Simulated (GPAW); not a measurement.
# Cu K-edge XANES of CuI (P4/nmm), part 2 of 3

Aim: the near-edge shape at the Cu K edge of CuI (P4/nmm), and what the core hole does to it.

GPAW 26.7.0; X-ray absorption from dipole matrix elements to empty bands, plane-wave PAW LDA.

So far. Step 2 (Ground state of the crystal): The mesh shows a gap of 1.41 eV, so the hole is first treated in a charged cell, without the excited electron. Step 3 (Spectrum without a core hole, Cu atom 3): Main maxima below 30 eV (height): 4.4 eV (1.27), 7.4 eV (1.50), 14.0 eV (1.42) and 22.0 eV (1.06). A K edge sees empty p states on the absorber.

## (5) Spectrum with FCH, Cu atom 3

The holes are 8.2 Å apart. In GPAW the data set carries the hole's charge, so charge=0 means a charged cell and charge=-1 a neutral one. The excited electron is left out and a uniform background balances the charge. After the field has converged, empty bands are computed with the density fixed and the dipole matrix elements are summed.

xas.py reads:

```python
import numpy as np
from ase import Atoms
from ase.parallel import parprint, paropen
from gpaw import GPAW, PW, FermiDirac, Mixer, MixerDif, setup_paths
from gpaw.test import gen
setup_paths.insert(0, '.')
gen('Cu', name='fch1s', xcname='LDA', corehole=(1, 0, 1), write_xml=True)
from gpaw.mpi import world
world.barrier()

atoms = Atoms('I8Cu8',
    cell=[[0, 8.18039238, 0],
     [-8.18039238, 0, 0],
     [4.09019619, 4.09019619, 6.55145804]],
    scaled_positions=[[0.87848282, 0.37151718, 0.74303436],
     [0.87848282, 0.87151718, 0.74303436],
     [0.37848282, 0.37151718, 0.74303436],
     [0.37848282, 0.87151718, 0.74303436],
     [0.87151718, 0.87848282, 0.25696564],
     [0.87151718, 0.37848282, 0.25696564],
     [0.37151718, 0.87848282, 0.25696564],
     [0.37151718, 0.37848282, 0.25696564],
     [0, 0, 0],
     [0, 0.5, 0],
     [0.5, 0, 0],
     [0.5, 0.5, 0],
     [0.25, 0.75, 0],
     [0.25, 0.25, 0],
     [0.75, 0.75, 0],
     [0.75, 0.25, 0]],
    pbc=True)
atoms.calc = calc = GPAW(legacy_gpaw=True, mode=PW(430), xc='LDA', setups={8: 'fch1s'},
    kpts={'size': (2, 2, 2), 'gamma': True}, occupations=FermiDirac(0.02),
    charge=0, mixer=Mixer(0.1, 5, 50), maxiter=150,
    convergence={'density': 0.0001}, txt='scf.txt')
energy = atoms.get_potential_energy() + calc.get_reference_energy()
ef = calc.get_fermi_level()
out = dict(energy=energy, fermi=ef, forces=atoms.get_forces().tolist())
parprint(f'all-electron energy {energy:.4f} eV, Fermi level {ef:.4f} eV')
ev = np.array([[calc.get_eigenvalues(k, s) for k in range(len(calc.get_ibz_k_points()))] for s in range(calc.get_number_of_spins())])
out['homo'], out['lumo'], out['counts'] = ev[ev < ef].max(), ev[ev > ef].min(), sorted(set((ev < ef).sum((0, 2)).tolist()))
out['filled'] = (ev[:, 0] < ef).sum(1).tolist()

from ase.units import Ha
from gpaw.xas import dipole_matrix_elements
nb = int(calc.get_number_of_electrons() / 2) + 263
top, nb = nb, nb + 8 + nb // 12
nscf = calc.fixed_density(kpts={'size': (2, 2, 2), 'gamma': True}, nbands=nb,
    convergence={'bands': top, 'eigenstates': 1e-5}, maxiter=60, txt='nscf.txt')
cell = atoms.cell.array
ops = [cell.T @ U.T @ np.linalg.inv(cell.T) for U in nscf.wfs.kd.symmetry.op_scc]
filled = [72]  # bands filled in the ground state, by spin
E = np.arange(-6, 34, 0.1)
fwhm = np.interp(E, [4, 25], [1.55, 3.5])
Y, X, zero, highest = 0, 0, 1e9, 1e9
for spin in range(nscf.get_number_of_spins()):
    wfs = nscf.wfs
    A = dipole_matrix_elements(wfs.setups[8])
    eps = np.zeros((wfs.kd.nibzkpts, nb))
    d = np.zeros((3, A.shape[1], wfs.kd.nibzkpts, nb), complex)
    for kpt in wfs.kpt_u:
        if kpt.s == spin and 8 in kpt.P_ani:
            eps[kpt.k] = kpt.eps_n * Ha
            d[:, :, kpt.k] = (kpt.weight * wfs.nspins / 2) ** 0.5 * np.inner(A, kpt.P_ani[8])
    world.sum(eps)
    world.sum(d)
    T = np.einsum('amkn,bmkn->abkn', d, d.conj()).real
    T = sum(np.einsum('ai,ijkn,bj->abkn', R, T, R) for R in ops) / len(ops)
    empty = np.ones_like(eps, bool) & (np.arange(nb) >= filled[spin])
    zero, highest = min(zero, eps[empty].min()), min(highest, eps[:, top - 1].min())
    lines = [(eps, T, empty)] if spin == 0 else lines + [(eps, T, empty)]
for eps, T, empty in lines:
    f = np.einsum('aakn->akn', T).reshape(3, -1)
    x = eps.ravel() - zero
    w = np.interp(x, E, fwhm) / 2.35482
    g = np.exp(-0.5 * ((E[:, None] - x) / w) ** 2) / (w * (2 * np.pi) ** 0.5)
    Y = Y + (f * empty.ravel()) @ g.T
    X = X + (f * ~empty.ravel()) @ g.T
out.update(E=E.round(2).tolist(), xas=Y.tolist(), xes=X.tolist(), zero=zero, valid=highest - zero, nk=len(eps), nb=nb)
for i in range(0, len(E), 10):
    parprint(f'{E[i]:7.2f}', *(f'{v:10.3e}' for v in Y[:, i]))
import json
with paropen('out.json', 'w') as f:
    json.dump(out, f)
```

Command:

```
$ OMP_NUM_THREADS=1 mpirun -n 4 gpaw python xas.py
```

Numbers of over 12 decimals in the logs are rounded to 6 here.

The log of the run:

```text
Input parameters:
  convergence: {density: 0.0001}
  kpts: {gamma: True,
         size: (2, 2, 2)}
  maxiter: 150
  mixer: {backend: pulay,
          beta: 0.1,
          method: separate,
          nmaxold: 5,
          weight: 50}
  mode: {ecut: 430.0,
         name: pw}
  occupations: {fixmagmom: False,
                name: fermi-dirac,
                width: 0.02}
  setups: {8: fch1s}

Initialize ...

[... PAW data sets ...]

Reference energy: -1897677.761464  # eV

Spin-paired calculation

[... convergence settings ...]
Symmetries present (total): 8
  [... symmetry matrices ...]

8 k-points: 2 x 2 x 2 Monkhorst-Pack grid + [1/4,1/4,1/4]
4 k-points in the irreducible part of the Brillouin zone
       k-points in crystal coordinates                weights
   0:     0.00000000    0.00000000    0.00000000          1/8
   1:     0.00000000    0.00000000    0.50000000          1/8
   2:     0.50000000    0.00000000    0.50000000          4/8
   3:     0.50000000    0.50000000    0.50000000          2/8

Wave functions: Plane wave expansion
  Cutoff energy: 430.000 eV
  Number of coefficients (min, max): 8866, 8912
  Pulay-stress correction: 0.000000 eV/Ang^3 (de/decut=0.000000)
  Using FFTW library
  Wavefunction extrapolation:
    Improved wavefunction reuse through dual PAW basis

Occupation numbers: Fermi-Dirac:
  width: 0.0200  # eV

Eigensolver
   Davidson(niter=2)

Densities:
  Coarse grid: 42*42*42 grid
  Fine grid: 84*84*84 grid
  Total Charge: 1.000000

Density mixing:
  Method: separate
  Backend: pulay
  Linear mixing parameter: 0.1
  old densities: 5
  Width of damping distribution: 1.1
  Damping of long wavelength oscillations: 50

[... Hamiltonian set-up ...]
Number of atoms: 16
Number of atomic orbitals: 104
Number of bands in calculation: 91
Number of valence electrons: 144
Bands to converge: occupied

... initialized

Initializing position-dependent things.

Density initialized from atomic densities
Creating initial wave functions:
  91 bands from LCAO basis set

                   I         I

                I         I

            I         I

          ICu       ICu

               Cu        Cu
        Cu         Cu
            Cu        Cu

Atomic positions and initial magnetic moments

Positions:
   0 I     -0.000000   10.225490    4.867958    ( 0.0000,  0.0000,  0.0000)
   1 I     -4.090196   10.225490    4.867958    ( 0.0000,  0.0000,  0.0000)
   2 I     -0.000000    6.135294    4.867958    ( 0.0000,  0.0000,  0.0000)
   3 I     -4.090196    6.135294    4.867958    ( 0.0000,  0.0000,  0.0000)
   4 I     -6.135294    8.180392    1.683500    ( 0.0000,  0.0000,  0.0000)
   5 I     -2.045098    8.180392    1.683500    ( 0.0000,  0.0000,  0.0000)
   6 I     -6.135294    4.090196    1.683500    ( 0.0000,  0.0000,  0.0000)
[...]
13 Cu    -2.045098    2.045098    0.000000    ( 0.0000,  0.0000,  0.0000)
  14 Cu    -6.135294    6.135294    0.000000    ( 0.0000,  0.0000,  0.0000)
  15 Cu    -2.045098    6.135294    0.000000    ( 0.0000,  0.0000,  0.0000)

Unit cell:
           periodic     x           y           z      points  spacing
  1. axis:    yes    0.000000    8.180392    0.000000    42     0.1652
  2. axis:    yes   -8.180392    0.000000    0.000000    42     0.1652
  3. axis:    yes    4.090196    4.090196    6.551458    42     0.1560

  Lengths:   8.180392   8.180392   8.739623
  Angles:  117.904940  62.095060  90.000000

Effective grid spacing dv^(1/3) = 0.1809

iter:   1   -72.410274
iter:   2   -67.875425   -1.09  -1.21
iter:   3   -66.254675   -1.47  -1.34
iter:   4   -65.858692   -1.95  -1.52
iter:   5   -65.767554   -2.68  -1.76
iter:   6   -65.772043   -2.58  -1.96
iter:   7   -65.720279c  -2.45  -2.54
iter:   8   -65.714773c  -3.79  -2.89
iter:   9   -65.714745c  -4.99  -3.29
iter:  10   -65.714584c  -5.08  -3.39
iter:  11   -65.714607c  -5.26  -3.51
iter:  12   -65.714577c  -6.10  -3.75
iter:  13   -65.714558c  -5.87  -3.91
iter:  14   -65.714552c  -6.79  -4.11c
iter:  15   -65.714548c  -6.76  -4.18c
iter:  16   -65.714548c  -8.01c -4.66c

Converged after 16 iterations.

Dipole moment: (-29.883068, 29.883068, 0.000000) |e|*Ang

Energy contributions relative to reference atoms: (reference = -1897677.761464)

Kinetic:        -36.376463
Potential:      +13.684878
External:        +0.000000
XC:             -43.645809
Entropy (-ST):   -0.000000
Local:           +0.622847
SIC:             +0.000000
--------------------------
Free energy:    -65.714548
Extrapolated:   -65.714548

Showing only first 2 kpts
 Kpt  Band  Eigenvalues  Occupancy
  0    70      4.17270    2.00000
  0    71      4.17270    2.00000
  0    72      5.11489    0.00000
  0    73      5.89204    0.00000

  1    70      3.94248    2.00000
  1    71      3.94248    2.00000
  1    72      6.32631    0.00000
[...]
Fermi level: 4.64934

Gap: 0.942 eV
Transition (v -> c):
  (s=0, k=0, n=71, [0.00, 0.00, 0.00]) -> (s=0, k=0, n=72, [0.00, 0.00, 0.00])
No difference between direct/indirect transitions

Forces in eV/Ang:
  0 I     0.00000    0.03603    0.41524
  1 I     0.00000   -0.06295    0.23307
  2 I     0.00000   -0.03603    0.41524
  3 I     0.00000    0.06295    0.23307
  4 I     0.06295    0.00000   -0.23307
  5 I    -0.06295    0.00000   -0.23307
  6 I    -0.03603   -0.00000   -0.41524
[...]
13 Cu   -0.16593    0.16593   -0.00000
 14 Cu    0.16593   -0.16593   -0.00000
 15 Cu   -0.16593   -0.16593   -0.00000
Scalar-relativistic atomic LDA calculation for Cu (Copper, Z=29)
Core hole in 1s state (1s occupation: 1.0)
600 radial gridpoints.
|------------------------------------------------|
|------------------------------------------------|
[... the atom generator's iteration count ...]

Energy contributions:
-------------------------
Kinetic:    +1336.692400
XC:           -57.131451
Potential:  -2600.779951
-------------------------
Total:      -1321.219003

state      eigenvalue         ekin         rmax
-----------------------------------------------
1s^1.0 :  -337.058981   426.036309        0.034
2s^2.0 :   -41.859242    83.018235        0.193
2p^6.0 :   -37.118937    82.366106        0.153
3s^2.0 :    -4.941495    18.413630        0.596
3p^6.0 :    -3.402187    16.582998        0.594
3d^10.0:    -0.747943    11.230631        0.562
4s^1.0 :    -0.517664     1.791433        2.006
4p^0.0 :    -0.294182     1.077284        2.520
-----------------------------------------------
(units: Bohr and Hartree)

Generating PAW setup
Kinetic energy of the core from tauc = 1233.538363
Cutoffs:
rc(s)=2.200
rc(p)=2.200
rc(d)=2.000
rc(vbar)=1.800
rc(comp)=2.000
rc(nct)=2.200

Kinetic energy of the core states: 1222.594660
Charge: 1.0
Core electrons: 17.0
Valence electrons: 11.0
Pseudo-core charge: 0.267927
Shape function alpha=2.500
Pseudo-electron charge 3.306954
state    eigenvalue         norm
--------------------------------
4s(1) :    -0.517664     1.110086
*s    :     0.482336
4p(0) :    -0.294182     1.012069
*p    :     0.705818
3d(10):    -0.747943     0.192894
*d    :     0.252057
--------------------------------

Diagonalizing with gridspacing h=0.050

state   all-electron     PAW
-------------------------------
4s:      -0.517664    -0.517809
4p:      -0.294182    -0.294289
3d:      -0.747943    -0.748405
*f:                   -0.018700
-------------------------------
<dir> UserWarning: Initial realspace grid (40,40,42) inconsistent with symmetries.
  warnings.warn(
<dir> UserWarning: Using symmetrized grid: (42,42,42).

  warnings.warn('Using symmetrized grid: ({},{},{}).\n'.format(*N_c))
<dir> UserWarning: Initial realspace grid (40,40,42) inconsistent with symmetries.
  warnings.warn(
<dir> UserWarning: Initial realspace grid (40,40,42) inconsistent with symmetries.
  warnings.warn(
<dir> UserWarning: Initial realspace grid (40,40,42) inconsistent with symmetries.
  warnings.warn(
<dir> UserWarning: Using symmetrized grid: (42,42,42).

  warnings.warn('Using symmetrized grid: ({},{},{}).\n'.format(*N_c))
<dir> UserWarning: Using symmetrized grid: (42,42,42).

  warnings.warn('Using symmetrized grid: ({},{},{}).\n'.format(*N_c))
<dir> UserWarning: Using symmetrized grid: (42,42,42).

  warnings.warn('Using symmetrized grid: ({},{},{}).\n'.format(*N_c))
all-electron energy -1897743.4760 eV, Fermi level 4.6493 eV
[...]
31.00  1.705e-07  1.705e-07  1.502e-07
  32.00  1.971e-07  1.971e-07  1.365e-07
  33.00  2.064e-07  2.064e-07  1.440e-07
```

Elapsed: 2.9 min, on 4 MPI ranks of Arm Neoverse V2, shared host; peak memory 0.64 GiB.

The Cu K spectrum, Cu atom 3, full core hole (charged cell) (energy from the lowest empty level; intensity scaled to a mean of 1 over the first 20 eV; polarised curves are means over the symmetry-equivalent atoms):

```
E (eV)  isotropic  ε ⊥ c  ε ∥ c
  -2.0       0.00   0.00   0.00
  -1.0       0.00   0.00   0.00
   0.0       0.04   0.05   0.03
   1.0       0.26   0.32   0.14
   2.0       0.83   0.94   0.62
   3.0       1.35   1.40   1.26
   4.0       1.70   1.62   1.87
   5.0       1.62   1.38   2.10
   6.0       1.03   0.94   1.21
   7.0       0.72   0.77   0.62
   8.0       0.94   0.93   0.97
   9.0       1.30   1.24   1.43
  10.0       1.45   1.47   1.42
  11.0       1.31   1.56   0.83
  12.0       0.88   1.11   0.41
  13.0       0.57   0.58   0.56
  14.0       0.83   0.67   1.16
  15.0       1.26   1.09   1.58
  16.0       1.26   1.30   1.18
  17.0       0.94   1.11   0.60
  18.0       0.65   0.75   0.43
  19.0       0.59   0.57   0.62
  20.0       0.75   0.64   0.97
  21.0       0.94   0.79   1.24
  22.0       0.98   0.86   1.21
  23.0       0.89   0.88   0.93
  24.0       0.81   0.90   0.64
  25.0       0.79   0.92   0.52
  26.0       0.81   0.90   0.63
  27.0       0.87   0.85   0.90
  28.0       0.94   0.82   1.17
  29.0       0.94   0.81   1.21
  30.0       0.90   0.83   1.03
  31.0       0.90   0.93   0.82
  32.0       0.97   1.08   0.75
```

Main maxima below 30 eV (height): 4.4 eV (1.77), 10.0 eV (1.45), 15.4 eV (1.32), 21.8 eV (0.99) and 28.6 eV (0.95). 

The hole costs E(hole) − E(ground) = 8986.93 eV, and the lowest empty level of the hole cell on the spectrum's mesh lies at 5.11 eV, which puts the zero at 8992.04 eV. One term is added: -29.79 eV, since the hole is spin-paired here and a spin-polarised one costs that much less in the free atom (computed apart). The photon energy is then 8962.25 eV. The tabulated edge of the element is 8979 eV. The functional and the charged cell's background leave an error in such absolute values: in the free atom LDA prices this hole 18.3 eV below PBE (computed apart), and PBE is itself good to a few eV.

## (6) Excitation energy, Cu atom 3

With the excited electron kept in the cell the system stays neutral, and the energy difference is an excitation energy by itself. In a small cell that electron takes up a good share of the lowest empty band, or all of one, which shifts the value from the true onset.

Changed against the first core-hole run: core hole to XCH, with the smearing that suits a partly filled band.

scf.py reads:

```python
import numpy as np
from ase import Atoms
from ase.parallel import parprint, paropen
from gpaw import GPAW, PW, FermiDirac, Mixer, MixerDif, setup_paths
from gpaw.test import gen
setup_paths.insert(0, '.')
gen('Cu', name='fch1s', xcname='LDA', corehole=(1, 0, 1), write_xml=True)
from gpaw.mpi import world
world.barrier()

atoms = Atoms('I8Cu8',
    cell=[[0, 8.18039238, 0],
     [-8.18039238, 0, 0],
     [4.09019619, 4.09019619, 6.55145804]],
    scaled_positions=[[0.87848282, 0.37151718, 0.74303436],
     [0.87848282, 0.87151718, 0.74303436],
     [0.37848282, 0.37151718, 0.74303436],
     [0.37848282, 0.87151718, 0.74303436],
     [0.87151718, 0.87848282, 0.25696564],
     [0.87151718, 0.37848282, 0.25696564],
     [0.37151718, 0.87848282, 0.25696564],
     [0.37151718, 0.37848282, 0.25696564],
     [0, 0, 0],
     [0, 0.5, 0],
     [0.5, 0, 0],
     [0.5, 0.5, 0],
     [0.25, 0.75, 0],
     [0.25, 0.25, 0],
     [0.75, 0.75, 0],
     [0.75, 0.25, 0]],
    pbc=True)
atoms.calc = calc = GPAW(legacy_gpaw=True, mode=PW(430), xc='LDA', setups={8: 'fch1s'},
    kpts={'size': (2, 2, 2), 'gamma': True}, occupations=FermiDirac(0.04),
    charge=-1, mixer=Mixer(0.1, 5, 50), maxiter=150,
    convergence={'density': 0.0001}, txt='scf.txt')
energy = atoms.get_potential_energy() + calc.get_reference_energy()
ef = calc.get_fermi_level()
out = dict(energy=energy, fermi=ef, forces=atoms.get_forces().tolist())
parprint(f'all-electron energy {energy:.4f} eV, Fermi level {ef:.4f} eV')
ev = np.array([[calc.get_eigenvalues(k, s) for k in range(len(calc.get_ibz_k_points()))] for s in range(calc.get_number_of_spins())])
out['homo'], out['lumo'], out['counts'] = ev[ev < ef].max(), ev[ev > ef].min(), sorted(set((ev < ef).sum((0, 2)).tolist()))
out['filled'] = (ev[:, 0] < ef).sum(1).tolist()
import json
with paropen('out.json', 'w') as f:
    json.dump(out, f)
```

Command:

```
$ OMP_NUM_THREADS=1 mpirun -n 4 gpaw python scf.py
```

The log of the run:

```text
Input parameters:
  charge: -1
  convergence: {density: 0.0001}
  kpts: {gamma: True,
         size: (2, 2, 2)}
  maxiter: 150
  mixer: {backend: pulay,
          beta: 0.1,
          method: separate,
          nmaxold: 5,
          weight: 50}
  mode: {ecut: 430.0,
         name: pw}
  occupations: {fixmagmom: False,
                name: fermi-dirac,
                width: 0.04}
  setups: {8: fch1s}

Initialize ...

[...]
warnings.warn(
<dir> UserWarning: Using symmetrized grid: (42,42,42).

  warnings.warn('Using symmetrized grid: ({},{},{}).\n'.format(*N_c))
<dir> UserWarning: Using symmetrized grid: (42,42,42).

  warnings.warn('Using symmetrized grid: ({},{},{}).\n'.format(*N_c))
<dir> UserWarning: Using symmetrized grid: (42,42,42).

  warnings.warn('Using symmetrized grid: ({},{},{}).\n'.format(*N_c))
all-electron energy -1897737.7319 eV, Fermi level 6.0734 eV
[key lines of the parts left out:]
Converged after 16 iterations.
Dipole moment: (-29.644578, 29.644578, 0.000000) |e|*Ang
Free energy:    -59.985442
Fermi level: 6.07341
```

Run time: 32 s. Hardware: 4 MPI ranks; peak memory 0.37 GiB; 2.1 min of CPU time.

The total-energy difference is 8992.67 eV. With the free-atom term of -29.79 eV for this edge, the photon energy is 8962.88 eV.

## (7) Reference energy of the supercell

The cell and mesh change for the next run, so it gets a reference energy of its own.

scf.py reads:

```python
import numpy as np
from ase import Atoms
from ase.parallel import parprint, paropen
from gpaw import GPAW, PW, FermiDirac, Mixer, MixerDif, setup_paths
from gpaw.test import gen
setup_paths.insert(0, '.')
gen('Cu', name='nch1s', xcname='LDA', corehole=(1, 0, 0), write_xml=True)
from gpaw.mpi import world
world.barrier()

atoms = Atoms('I4Cu4',
    cell=[[-4.09019619, 4.09019619, 0],
     [-4.09019619, -4.09019619, 0],
     [4.09019619, 0, 6.55145804]],
    scaled_positions=[[0.62151718, 0.12151718, 0.74303436],
     [0.12151718, 0.62151718, 0.74303436],
     [0.87848282, 0.87848282, 0.25696564],
     [0.37848282, 0.37848282, 0.25696564],
     [0, 0, 0],
     [0.5, 0.5, 0],
     [0, 0.5, 0],
     [0.5, 0, 0]],
    pbc=True)
atoms.calc = calc = GPAW(legacy_gpaw=True, mode=PW(430), xc='LDA', setups={4: 'nch1s'},
    kpts={'size': (3, 3, 3), 'gamma': True}, occupations=FermiDirac(0.02),
    charge=0, mixer=Mixer(0.1, 5, 50), maxiter=150,
    convergence={'density': 0.0001}, txt='scf.txt')
energy = atoms.get_potential_energy() + calc.get_reference_energy()
ef = calc.get_fermi_level()
out = dict(energy=energy, fermi=ef, forces=atoms.get_forces().tolist())
parprint(f'all-electron energy {energy:.4f} eV, Fermi level {ef:.4f} eV')
ev = np.array([[calc.get_eigenvalues(k, s) for k in range(len(calc.get_ibz_k_points()))] for s in range(calc.get_number_of_spins())])
out['homo'], out['lumo'], out['counts'] = ev[ev < ef].max(), ev[ev > ef].min(), sorted(set((ev < ef).sum((0, 2)).tolist()))
out['filled'] = (ev[:, 0] < ef).sum(1).tolist()
import json
with paropen('out.json', 'w') as f:
    json.dump(out, f)
```

The log of the run:

```text
Input parameters:
  convergence: {density: 0.0001}
  kpts: {gamma: True,
         size: (3, 3, 3)}
  maxiter: 150
  mixer: {backend: pulay,
          beta: 0.1,
          method: separate,
          nmaxold: 5,
          weight: 50}
  mode: {ecut: 430.0,
         name: pw}
  occupations: {fixmagmom: False,
                name: fermi-dirac,
                width: 0.02}
  setups: {4: nch1s}

Initialize ...

[...]
warnings.warn(
<dir> UserWarning: Using symmetrized grid: (40,40,40).

  warnings.warn('Using symmetrized grid: ({},{},{}).\n'.format(*N_c))
<dir> UserWarning: Using symmetrized grid: (40,40,40).

  warnings.warn('Using symmetrized grid: ({},{},{}).\n'.format(*N_c))
<dir> UserWarning: Using symmetrized grid: (40,40,40).

  warnings.warn('Using symmetrized grid: ({},{},{}).\n'.format(*N_c))
all-electron energy -953365.3107 eV, Fermi level 5.0662 eV
[key lines of the parts left out:]
Converged after 15 iterations.
Dipole moment: (0.000000, 0.000000, 0.000000) |e|*Ang
Free energy:    -26.981616
Fermi level: 5.06623
```

It took 16 s on 4 MPI ranks; peak memory 0.23 GiB; 62 s of CPU time.

Reference energy: -953365.311 eV with the cores included.

[end of part 2 of 3]

[Banner, clock and machine lines of the logs are left out without a mark of their own.]

[Logs are printed without paths, hosts, clocks, repeated set-up lines and the standing remarks that a program may print on its own settings, such as how far it seeks lower states.]

[Hosts, paths, dates, database ids (printed as entryN), source tags and the programs' standing remarks are cut or masked in the printed files.]

[Lists of maxima count a maximum above −3 eV only where it reaches 4 % of the highest in the window and stands out from its surroundings by 2 % of it (1.5 % where it reaches 55 %); shoulders and weaker maxima are passed over, and of the rest the first, up to two pre-edge ones and the few strongest are named.]
